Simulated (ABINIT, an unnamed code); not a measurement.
Planning a run of ABINIT 10.8.3 on InS (Pnnm). The input:

```
acell 3*1.0 Angstrom
rprim 
  4.443000000000 0.000000000000 0.000000000000
  0.000000000000 10.642000000000 0.000000000000
  0.000000000000 0.000000000000 3.940000000000
ntypat 2
znucl 49 16
natom 8
typat 1 1 1 1 2 2 2 2
xred 
  0.125000000000 0.121000000000 0.000000000000
  0.875000000000 0.879000000000 0.000000000000
  0.625000000000 0.379000000000 0.500000000000
  0.375000000000 0.621000000000 0.500000000000
  0.995000000000 0.355000000000 0.000000000000
  0.005000000000 0.645000000000 0.000000000000
  0.495000000000 0.145000000000 0.500000000000
  0.505000000000 0.855000000000 0.500000000000
pp_dirpath "pseudos"
pseudos "In.upf, S.upf"
ecut 33
ngkpt 4 2 4
nshiftk 1
shiftk 0 0 0
kptopt 1
chksymbreak 0
nband 62
occopt 1
tolvrs 1e-08
nstep 60
prtwf 0
optforces 0
optstress 0
indata_prefix "in"
outdata_prefix "out"
tmpdata_prefix "tmp"
```

The database entry behind the starting cell differs from later determinations by our own check (old, unrefined inner coordinates), so it need not match the best structure at ambient conditions.

```sh
OMP_NUM_THREADS=1 mpirun -n 4 abinit run.abi > log
```

Q: Estimate wall time and host memory on 4 MPI ranks of Intel Xeon Platinum 8375C at 2.90GHz (Ice Lake), shared host.

It took 5.4 min; on shared hardware allow 2.7 min to 11 min. Peak host memory was 0.63 GiB.

[Paths, hosts, dates, memory and timing lines, banners, echoed tables and standing remarks are left out of the program output.]

[Logs are printed without paths, hosts, clocks, repeated set-up lines and the standing remarks that a program may print on its own settings, such as how far it seeks lower states.]

[Runs of the session that timed out or met a known fault of the program may be left out.]

[Hosts, paths, dates, database ids (printed as entryN), source tags and the programs' standing remarks are cut or masked in the printed files.]

[G0W0 gaps are taken among the corrected bands and points alone; a level outside them can change the order at an edge.]

[Where the unnamed code stands beside ABINIT at settings called matched, ABINIT's density can come from a denser mesh and the files from another edition; pairs whose starting gaps differed by over 0.03 eV were left out, so agreement reads better than it is.]
